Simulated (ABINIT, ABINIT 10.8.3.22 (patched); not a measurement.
# How slowly RPA converges: MgS (F-43m)

Aim: the RPA correlation energy of MgS (F-43m) as bands and response cutoff rise.

Calculated with ABINIT 10.8.3.22 (patched build); LDA and many-body steps on it, plane waves.

### Step 1. Set-up

It takes space group F-43m (No. 216, cubic). Conventional cell: a = 5.666 Å, b = 5.666 Å, c = 5.666 Å, α = 90.00°, β = 90.00°, γ = 90.00°. Mg has 4 S at 2.45 Å nearest. S has 4 Mg at 2.45 Å nearest. Farther neighbours and most contacts between anions are not listed.

The cell and positions are those that the Materials Project relaxed with its own functionals (PBE, PBE+U or r2SCAN), kept fixed. This is not the form that MgS usually takes at ambient conditions.

### Step 2. Empty states on the mesh, 4×4×4 mesh, 157 bands

This step: ABINIT 10.8.3.22 (patched build); DFT, LDA, plane waves, norm-conserving pseudopotentials.

The sums over transitions need many empty states on a uniform mesh; this step solves for them.

Input file run.abi:

```
acell 3*1.0 Angstrom
rprim 
  -0.000000000000 2.833120046800 2.833120046800
  2.833120046800 -0.000000000000 2.833120046800
  2.833120046800 2.833120046800 -0.000000000000
ntypat 2
znucl 12 16
natom 2
typat 1 2
xred 
  0.000000000000 0.000000000000 0.000000000000
  0.750000000000 0.750000000000 0.750000000000
pp_dirpath "pseudos"
pseudos "Mg.upf, S.upf"
ecut 38
ngkpt 4 4 4
nshiftk 1
shiftk 0 0 0
kptopt 1
chksymbreak 0
iscf -2
irdden 1
istwfk *1
nband 157
nbdbuf 14
tolwfr 1e-09
nstep 60
prtvol 0
indata_prefix "in"
outdata_prefix "out"
tmpdata_prefix "tmp"
```

Launch:

```bash
$ abinit run.abi > log
```

Numbers of over 12 decimals in the logs are rounded to 6 here.

The program printed:

```text
.Version 10.8.3.22 of ABINIT. v10.8.2 released Aug 2026.

 Symmetries : space group F-4 3 m (#216); Bravais cF (face-center cubic)
[... echo of the input left out ...]
== DATASET  1 ==================================================================
-   mpi_nproc: 1, omp_nthreads: -1 (-1 if OMP is not activated)

--- !DatasetInfo
iteration_state: {dtset: 1, }
dimensions: {natom: 2, nkpt: 8, mband: 157, nsppol: 1, nspinor: 1, nspden: 1, mpw: 3479, }
cutoff_energies: {ecut:  38.0, pawecutdg:  -1.0, }
electrons: {nelect:   1.60000000E+01, charge:   0.00000000E+00, occopt:   1.00000000E+00, tsmear:   1.00000000E-02, }

 Real(R)+Recip(G) space primitive vectors, cartesian coordinates (Bohr,Bohr^-1):
 R(1)=  0.0000000  5.3538210  5.3538210  G(1)= -0.0933912  0.0933912  0.0933912
 R(2)=  5.3538210  0.0000000  5.3538210  G(2)=  0.0933912 -0.0933912  0.0933912
 R(3)=  5.3538210  5.3538210  0.0000000  G(3)=  0.0933912  0.0933912 -0.0933912
 Unit cell volume ucvol=  3.0691741E+02 bohr^3
 Angles (23,13,12)=  6.00000000E+01  6.00000000E+01  6.00000000E+01 degrees

 getcut: wavevector=  0.0000  0.0000  0.0000  ngfft=  45  45  45
         ecut(hartree)=     38.000   => boxcut(ratio)=   2.09419

--- Pseudopotential description ------------------------------------------------
- Mg Generated using ONCVPSP code by D. R. Hamann
- 12.00000  10.00000  180309                  znucl, zion, pspdat
12 -1012 1 -1 1510                            pspcod,pspxc,lmax,lloc,mmax
     nproj     2     2     0
  pspatm : epsatm=    9.23542517
         --- l  ekb(1:nproj) -->
             0    2.239033   -0.828749
             1   -6.545315   -2.523783
 pspatm: atomic psp has been read  and splines computed

- S Generated using ONCVPSP code by D. R. Hamann
- 16.00000   6.00000  180309                  znucl, zion, pspdat
12 -1012 2 -1 1132                            pspcod,pspxc,lmax,lloc,mmax
     nproj     2     2     2
  pspatm : epsatm=    8.64647033
         --- l  ekb(1:nproj) -->
             0    6.829465    0.577472
[...]
pspatm: atomic psp has been read  and splines computed

--------------------------------------------------------------------------------

================================================================================
 prteigrs : about to open file out_EIG
 Non-SCF case, kpt    1 (  0.00000  0.00000  0.00000), residuals and eigenvalues=
  1.93E-10  2.51E-10  3.34E-10  3.61E-10  5.81E-11  2.61E-11  3.75E-11  9.82E-11
  7.58E-10  4.83E-11  5.08E-11  7.90E-11  4.49E-11  7.23E-11  9.74E-10  6.59E-11
  1.18E-10  7.74E-10  3.15E-11  5.11E-11  1.02E-10  1.97E-10  7.98E-11  2.14E-10
[...]
1.25E-05  9.90E-05  6.79E-04  3.17E-03  1.89E-04
 -2.6399E+00 -1.4428E+00 -1.4428E+00 -1.4428E+00 -3.6548E-01  4.7946E-02
  4.7946E-02  4.7946E-02  1.6427E-01  3.3226E-01  3.3226E-01  3.3226E-01
  4.4110E-01  4.4110E-01  5.3836E-01  5.5032E-01  5.5032E-01  5.5032E-01
[...]
4.2037E+00  4.2659E+00  4.3137E+00  4.3137E+00  4.3137E+00  4.3194E+00
  4.3194E+00  4.3588E+00  4.3957E+00  4.3958E+00  4.3970E+00  4.4220E+00
  4.4485E+00
 prteigrs : prtvol=0 or 1, do not print more k-points.

--- !ResultsGS
iteration_state: {dtset: 1, }
comment   : Summary of ground state results
lattice_vectors:
- [ -0.0000000,   5.3538210,   5.3538210, ]
- [  5.3538210,  -0.0000000,   5.3538210, ]
- [  5.3538210,   5.3538210,  -0.0000000, ]
lattice_lengths: [   7.57145,    7.57145,    7.57145, ]
lattice_angles: [ 60.000,  60.000,  60.000, ] # degrees, (23, 13, 12)
lattice_volume:   3.0691741E+02
convergence: {deltae:  0.000E+00, res2:  0.000E+00, residm:  9.960E-10, diffor:  0.000E+00, }
etotal    :  -7.04424716E+01
entropy   :   0.00000000E+00
fermie    :   4.79460379E-02
cartesian_stress_tensor: null
pressure_GPa: null
xred      :
- [  0.0000E+00,   0.0000E+00,   0.0000E+00, Mg]
- [  7.5000E-01,   7.5000E-01,   7.5000E-01,  S]
cartesian_forces: null
force_length_stats: {min: null, max: null, mean: null, }

 Integrated electronic density in atomic spheres:
 ------------------------------------------------
 Atom  Sphere_radius  Integrated_density
[...]
================================================================================

 ----iterations are completed or convergence reached----

 Mean square residual over all n,k,spin=   27.672E-11; max=  99.604E-11
 reduced coordinates (array xred) for    2 atoms
       0.000000000000      0.000000000000      0.000000000000
       0.750000000000      0.750000000000      0.750000000000

 cartesian coordinates (angstrom) at end:
    1      0.000000     0.000000     0.000000
    2      4.249680     4.249680     4.249680
 length scales=  1.889726125908  1.889726125908  1.889726125908 bohr
              =  1.000000000000  1.000000000000  1.000000000000 angstroms
 prteigrs : about to open file out_EIG
 Eigenvalues (hartree) for nkpt=   8  k points:
 kpt#   1, nband=157, wtk=  0.01563, kpt=  0.0000  0.0000  0.0000 (reduced coord)
[...]
3.93789    4.00360    4.00360    4.00360    4.11551    4.11551    4.20368    4.20368
   4.20368    4.26588    4.31371    4.31371    4.31371    4.31941    4.31941    4.35882
   4.39569    4.39581    4.39701    4.42204    4.44853
 prteigrs : prtvol=0 or 1, do not print more k-points.

== END DATASET(S) ==============================================================
================================================================================

 -outvars: echo values of variables after computation  --------
            nband         157
             nkpt           8
          spgroup         216
 [... the other variables as echoed above ...]

 Calculation completed.
```

Run time: 2.1 min. Hardware: 1 MPI rank of Arm Neoverse V1, shared host; peak memory 0.13 GiB.

This step gave:

* gap: 3.165 eV
* k of the valence top: 0, 0, 0
* k of the conduction bottom: 0, 0, 0
* least direct gap: 3.165 eV
* k points computed: 8
* lowest point of the top converged band, above the valence top: 110.8978 eV

On this mesh the gap is 3.165 eV.

The density comes from a self-consistent run that is not shown.

### Step 3. RPA energy: 4×4×4 mesh, 30 bands, screening to 43.5 eV

The RPA dielectric matrix is built and inverted for each q.

This step: RPA screening on LDA, plane waves, norm-conserving pseudopotentials.

Changes to run.abi since step 2:

```diff
@@ -20,10 +20,15 @@
 chksymbreak 0
-iscf -2
-irdden 1
 istwfk *1
-nband 157
-nbdbuf 14
-tolwfr 1e-09
-nstep 60
-prtvol 0
+occopt 1
+irdwfk 1
+optdriver 3
+nband 30
+ecuteps 1.6
+inclvkb 2
+awtr 1
+symchi 1
+gwcalctyp 1
+nfreqre 0
+nfreqim 8
+gwrpacorr 1
 indata_prefix "in"
```

Launch:

```bash
$ abinit run.abi > log
```

The program printed:

```text
.Version 10.8.3.22 of ABINIT. v10.8.2 released Aug 2026.

 Symmetries : space group F-4 3 m (#216); Bravais cF (face-center cubic)
[... echo of the input left out ...]
== DATASET  1 ==================================================================
-   mpi_nproc: 1, omp_nthreads: -1 (-1 if OMP is not activated)

--- !DatasetInfo
iteration_state: {dtset: 1, }
dimensions: {natom: 2, nkpt: 8, mband: 30, nsppol: 1, nspinor: 1, nspden: 1, mpw: 3479, }
cutoff_energies: {ecut:  38.0, pawecutdg:  -1.0, }
electrons: {nelect:   1.60000000E+01, charge:   0.00000000E+00, occopt:   1.00000000E+00, tsmear:   1.00000000E-02, }

 SCREENING: Calculation of the susceptibility and dielectric matrices

 Based on a program developped by R.W. Godby, V. Olevano, G. Onida, and L. Reining.
 Incorporated in ABINIT by V. Olevano, G.-M. Rignanese, and M. Torrent.
.Using double precision arithmetic ; gwpc =  8

[... cell and pseudopotentials left out ...]
--------------------------------------------------------------------------------

 ==== K-mesh for the wavefunctions ====
 Number of points in the irreducible wedge :     8
[... list of points left out ...]
 Together with 24 symmetry operations and time-reversal symmetry
 yields    64 points in the full Brillouin Zone.

 ==== Q-mesh for the screening function ====
 Number of points in the irreducible wedge :     8
[... list of points left out ...]
 Together with 24 symmetry operations and time-reversal symmetry
 yields    64 points in the full Brillouin Zone.

 setmesh: FFT mesh size selected  =    25x   25x   25
          total number of points  =        15625

 vcoul_init : cutoff-mode = AUXILIARY_FUNCTION
 q-points for optical limit:   1
     1)      0.000010    0.000020    0.000030

- screening: taking advantage of time-reversal symmetry
- Maximum band index for partially occupied states nbvw = 8
- Remaining bands to be divided among processors   nbcw = 22
- Number of bands treated by each node ~22

 Number of electrons calculated from density =   16.0000; Expected =   16.0000
 average of density, n =  0.052131
 r_s =    1.6606
 omega_plasma =   22.0244 [eV]

 calculating chi0 at frequencies [eV] :
  1    0.000000E+00    0.000000E+00
  2    0.000000E+00    1.343289E+03
  3    0.000000E+00    2.404413E+02
[...]
8    0.000000E+00    3.079585E+00
  9    0.000000E+00    5.512287E-01

--------------------------------------------------------------------------------
  q-point number  1        q = ( 0.000000, 0.000000, 0.000000) [r.l.u.]
--------------------------------------------------------------------------------
[... chi0 elements left out ...]
  [... further frequencies ...]

 For q-point:  0.000010 0.000020 0.000030
  dielectric constant =   4.4135
  dielectric constant without local fields =   5.1411

  Average fulfillment of the sum rule on Im[epsilon] for q-point    1 :     34.56  [%]
[... wings left out ...]
  q-point number  2        q = ( 0.250000, 0.000000, 0.000000) [r.l.u.]
--------------------------------------------------------------------------------
[... chi0 elements left out ...]
  [... further frequencies ...]

  Average fulfillment of the sum rule on Im[epsilon] for q-point    2 :     46.90  [%]

 [... 6 further q-points ...]
```

Run time: 8.9 s. Hardware: 1 MPI rank; peak memory 0.17 GiB.

Numbers from this step:

| Item | Value |
| --- | --- |
| ε∞ with local fields, on this mesh, along the program's q direction | 4.413 |
| the same without local fields | 5.141 |
| plasma frequency | 22.02 eV |
| plane waves in the screening matrix | 27 |
| RPA correlation energy | -5.957 eV |

Local fields lower ε∞ by 14 %. On a Γ-centred mesh this coarse the value itself is usually too large, while a short band sum pulls it down.

### Step 4. RPA energy: 4×4×4 mesh, 55 bands, screening to 70.7 eV

Changes to run.abi since step 3:

```diff
@@ -24,4 +24,4 @@
 optdriver 3
-nband 30
-ecuteps 1.6
+nband 55
+ecuteps 2.6
 inclvkb 2
```

Launch:

```bash
$ abinit run.abi > log
```

The program printed:

```text
.Version 10.8.3.22 of ABINIT. v10.8.2 released Aug 2026.

 Symmetries : space group F-4 3 m (#216); Bravais cF (face-center cubic)
[... echo of the input left out ...]
== DATASET  1 ==================================================================
-   mpi_nproc: 1, omp_nthreads: -1 (-1 if OMP is not activated)

--- !DatasetInfo
iteration_state: {dtset: 1, }
dimensions: {natom: 2, nkpt: 8, mband: 55, nsppol: 1, nspinor: 1, nspden: 1, mpw: 3479, }
cutoff_energies: {ecut:  38.0, pawecutdg:  -1.0, }
electrons: {nelect:   1.60000000E+01, charge:   0.00000000E+00, occopt:   1.00000000E+00, tsmear:   1.00000000E-02, }

 SCREENING: Calculation of the susceptibility and dielectric matrices

 Based on a program developped by R.W. Godby, V. Olevano, G. Onida, and L. Reining.
 Incorporated in ABINIT by V. Olevano, G.-M. Rignanese, and M. Torrent.
.Using double precision arithmetic ; gwpc =  8

[... cell and pseudopotentials left out ...]
--------------------------------------------------------------------------------

 ==== K-mesh for the wavefunctions ====
 Number of points in the irreducible wedge :     8
[...]
- Number of bands treated by each node ~47

 Number of electrons calculated from density =   16.0000; Expected =   16.0000
 average of density, n =  0.052131
 r_s =    1.6606
 omega_plasma =   22.0244 [eV]

 calculating chi0 at frequencies [eV] :
  1    0.000000E+00    0.000000E+00
  2    0.000000E+00    1.343289E+03
  3    0.000000E+00    2.404413E+02
[...]
8    0.000000E+00    3.079585E+00
  9    0.000000E+00    5.512287E-01

--------------------------------------------------------------------------------
  q-point number  1        q = ( 0.000000, 0.000000, 0.000000) [r.l.u.]
--------------------------------------------------------------------------------
[... chi0 elements left out ...]
  [... further frequencies ...]

 For q-point:  0.000010 0.000020 0.000030
  dielectric constant =   4.3850
  dielectric constant without local fields =   5.1501

  Average fulfillment of the sum rule on Im[epsilon] for q-point    1 :     48.90  [%]
[... wings left out ...]
  q-point number  2        q = ( 0.250000, 0.000000, 0.000000) [r.l.u.]
--------------------------------------------------------------------------------
[... chi0 elements left out ...]
  [... further frequencies ...]

  Average fulfillment of the sum rule on Im[epsilon] for q-point    2 :     57.60  [%]

 [... 6 further q-points ...]
```

Run time: 20 s. Hardware: 1 MPI rank; peak memory 0.2 GiB.

Numbers from this step:

```
ε∞ with local fields, on this mesh, along the program's q direction : 4.385
the same without local fields                                       : 5.150
plasma frequency                                                    : 22.02 eV
plane waves in the screening matrix                                 : 59
RPA correlation energy                                              : -8.565 eV
```

### Step 5. RPA energy: 4×4×4 mesh, 96 bands, screening to 108.8 eV

Changes to run.abi since step 4:

```diff
@@ -24,4 +24,4 @@
 optdriver 3
-nband 55
-ecuteps 2.6
+nband 96
+ecuteps 4
 inclvkb 2
```

Launch:

```bash
$ abinit run.abi > log
```

The program printed:

```text
.Version 10.8.3.22 of ABINIT. v10.8.2 released Aug 2026.

 Symmetries : space group F-4 3 m (#216); Bravais cF (face-center cubic)
[... echo of the input left out ...]
== DATASET  1 ==================================================================
-   mpi_nproc: 1, omp_nthreads: -1 (-1 if OMP is not activated)

--- !DatasetInfo
iteration_state: {dtset: 1, }
dimensions: {natom: 2, nkpt: 8, mband: 96, nsppol: 1, nspinor: 1, nspden: 1, mpw: 3479, }
cutoff_energies: {ecut:  38.0, pawecutdg:  -1.0, }
[...]
[... chi0 elements left out ...]
  [... further frequencies ...]

 For q-point:  0.000010 0.000020 0.000030
  dielectric constant =   4.3834
  dielectric constant without local fields =   5.1553

  Average fulfillment of the sum rule on Im[epsilon] for q-point    1 :     62.29  [%]
[... wings left out ...]
  q-point number  2        q = ( 0.250000, 0.000000, 0.000000) [r.l.u.]
--------------------------------------------------------------------------------
[... chi0 elements left out ...]
  [... further frequencies ...]

  Average fulfillment of the sum rule on Im[epsilon] for q-point    2 :     69.14  [%]

 [... 6 further q-points ...]
```

It took 58 s on 1 MPI rank; peak memory 0.34 GiB.

Numbers from this step:

```
ε∞ with local fields, on this mesh, along the program's q direction : 4.383
the same without local fields                                       : 5.155
plasma frequency                                                    : 22.02 eV
plane waves in the screening matrix                                 : 113
RPA correlation energy                                              : -10.59 eV
```

### Step 6. RPA energy: 4×4×4 mesh, 143 bands, screening to 144.2 eV

Changes to run.abi since step 5:

```diff
@@ -24,4 +24,4 @@
 optdriver 3
-nband 96
-ecuteps 4
+nband 143
+ecuteps 5.3
 inclvkb 2
```

Launch:

```bash
$ abinit run.abi > log
```

The program printed:

```text
.Version 10.8.3.22 of ABINIT. v10.8.2 released Aug 2026.

 Symmetries : space group F-4 3 m (#216); Bravais cF (face-center cubic)
[... echo of the input left out ...]
== DATASET  1 ==================================================================
-   mpi_nproc: 1, omp_nthreads: -1 (-1 if OMP is not activated)

--- !DatasetInfo
iteration_state: {dtset: 1, }
dimensions: {natom: 2, nkpt: 8, mband: 143, nsppol: 1, nspinor: 1, nspden: 1, mpw: 3479, }
cutoff_energies: {ecut:  38.0, pawecutdg:  -1.0, }
[...]
[... chi0 elements left out ...]
  [... further frequencies ...]

 For q-point:  0.000010 0.000020 0.000030
  dielectric constant =   4.3852
  dielectric constant without local fields =   5.1574

  Average fulfillment of the sum rule on Im[epsilon] for q-point    1 :     71.30  [%]
[... wings left out ...]
  q-point number  2        q = ( 0.250000, 0.000000, 0.000000) [r.l.u.]
--------------------------------------------------------------------------------
[... chi0 elements left out ...]
  [... further frequencies ...]

  Average fulfillment of the sum rule on Im[epsilon] for q-point    2 :     77.29  [%]

 [... 6 further q-points ...]
```

The job ended after 2.4 min (1 MPI rank; peak memory 0.6 GiB).

Numbers from this step:

```
ε∞ with local fields, on this mesh, along the program's q direction : 4.385
the same without local fields                                       : 5.157
plasma frequency                                                    : 22.02 eV
plane waves in the screening matrix                                 : 169
RPA correlation energy                                              : -12.02 eV
```

### Step 7. RPA energy: 4×4×4 mesh, 55 bands, screening to 136.1 eV, 14 frequencies

Changes to run.abi since step 6:

```diff
@@ -24,4 +24,4 @@
 optdriver 3
-nband 143
-ecuteps 5.3
+nband 55
+ecuteps 5
 inclvkb 2
@@ -31,3 +31,3 @@
 nfreqre 0
-nfreqim 8
+nfreqim 14
 gwrpacorr 1
```

Launch:

```bash
$ abinit run.abi > log
```

The program printed:

```text
.Version 10.8.3.22 of ABINIT. v10.8.2 released Aug 2026.

 Symmetries : space group F-4 3 m (#216); Bravais cF (face-center cubic)
[... echo of the input left out ...]
== DATASET  1 ==================================================================
-   mpi_nproc: 1, omp_nthreads: -1 (-1 if OMP is not activated)

--- !DatasetInfo
iteration_state: {dtset: 1, }
dimensions: {natom: 2, nkpt: 8, mband: 55, nsppol: 1, nspinor: 1, nspden: 1, mpw: 3479, }
cutoff_energies: {ecut:  38.0, pawecutdg:  -1.0, }
[...]
[... chi0 elements left out ...]
  [... further frequencies ...]

 For q-point:  0.000010 0.000020 0.000030
  dielectric constant =   4.3733
  dielectric constant without local fields =   5.1501

  Average fulfillment of the sum rule on Im[epsilon] for q-point    1 :     47.24  [%]
[... wings left out ...]
  q-point number  2        q = ( 0.250000, 0.000000, 0.000000) [r.l.u.]
--------------------------------------------------------------------------------
[... chi0 elements left out ...]
  [... further frequencies ...]

  Average fulfillment of the sum rule on Im[epsilon] for q-point    2 :     56.93  [%]

 [... 6 further q-points ...]
```

Wall time 70 s (1 MPI rank); peak memory 0.28 GiB.

Numbers from this step:

```yaml
eps_infinity_with_local_fields_on_this_mesh_along_the_program_s_q_direction: 4.373
the_same_without_local_fields: 5.150
plasma_frequency: 22.02 eV
plane_waves_in_the_screening_matrix: 169
rpa_correlation_energy: -9.626 eV
```

### Step 8. The rungs together

Times are wall times on 1 MPI rank of Arm Neoverse V1, shared host, good to a factor of about two.

```tsv
bands	cutoff (eV)	plane waves	frequencies	E_c (eV/atom)	time
30	43.5	27	8	-2.979	8.9 s
55	70.7	59	8	-4.283	20 s
96	108.8	113	8	-5.296	58 s
143	144.2	169	8	-6.010	2.4 min
55	136.1	169	14	-4.813	70 s
```

### Step 9. Summary of results

| Item | Value |
| --- | --- |
| 4×4×4 mesh, 30 bands, screening to 43.5 eV | -2.979 eV/atom |
| 4×4×4 mesh, 55 bands, screening to 70.7 eV | -4.283 eV/atom |
| 4×4×4 mesh, 96 bands, screening to 108.8 eV | -5.296 eV/atom |
| 4×4×4 mesh, 143 bands, screening to 144.2 eV | -6.010 eV/atom |
| limit by the two highest rungs | -7.37 eV/atom |

Rows off the diagonal of bands and cutoff are checks and stay out of the ladder. The energy is still falling: −0.714 eV/atom over the last rung. A line in cutoff^(−3/2) puts the limit near -7.37 eV/atom, 23 % beyond the top rung; the pair below gives -6.41, so the estimate is rough. The value holds the valence electrons of these pseudopotentials alone, on one mesh; differences between structures converge far faster than the total.

[Paths, hosts, dates, memory and timing lines, banners, echoed tables and standing remarks are left out of the program output.]

[Logs are printed without paths, hosts, clocks, repeated set-up lines and the standing remarks that a program may print on its own settings, such as how far it seeks lower states.]

[Runs of the session that timed out or met a known fault of the program may be left out.]

[Hosts, paths, dates, database ids (printed as entryN), source tags and the programs' standing remarks are cut or masked in the printed files.]

[G0W0 gaps are taken among the corrected bands and points alone; a level outside them can change the order at an edge.]

[Where the unnamed code stands beside ABINIT at settings called matched, ABINIT's density can come from a denser mesh and the files from another edition; pairs whose starting gaps differed by over 0.03 eV were left out, so agreement reads better than it is.]
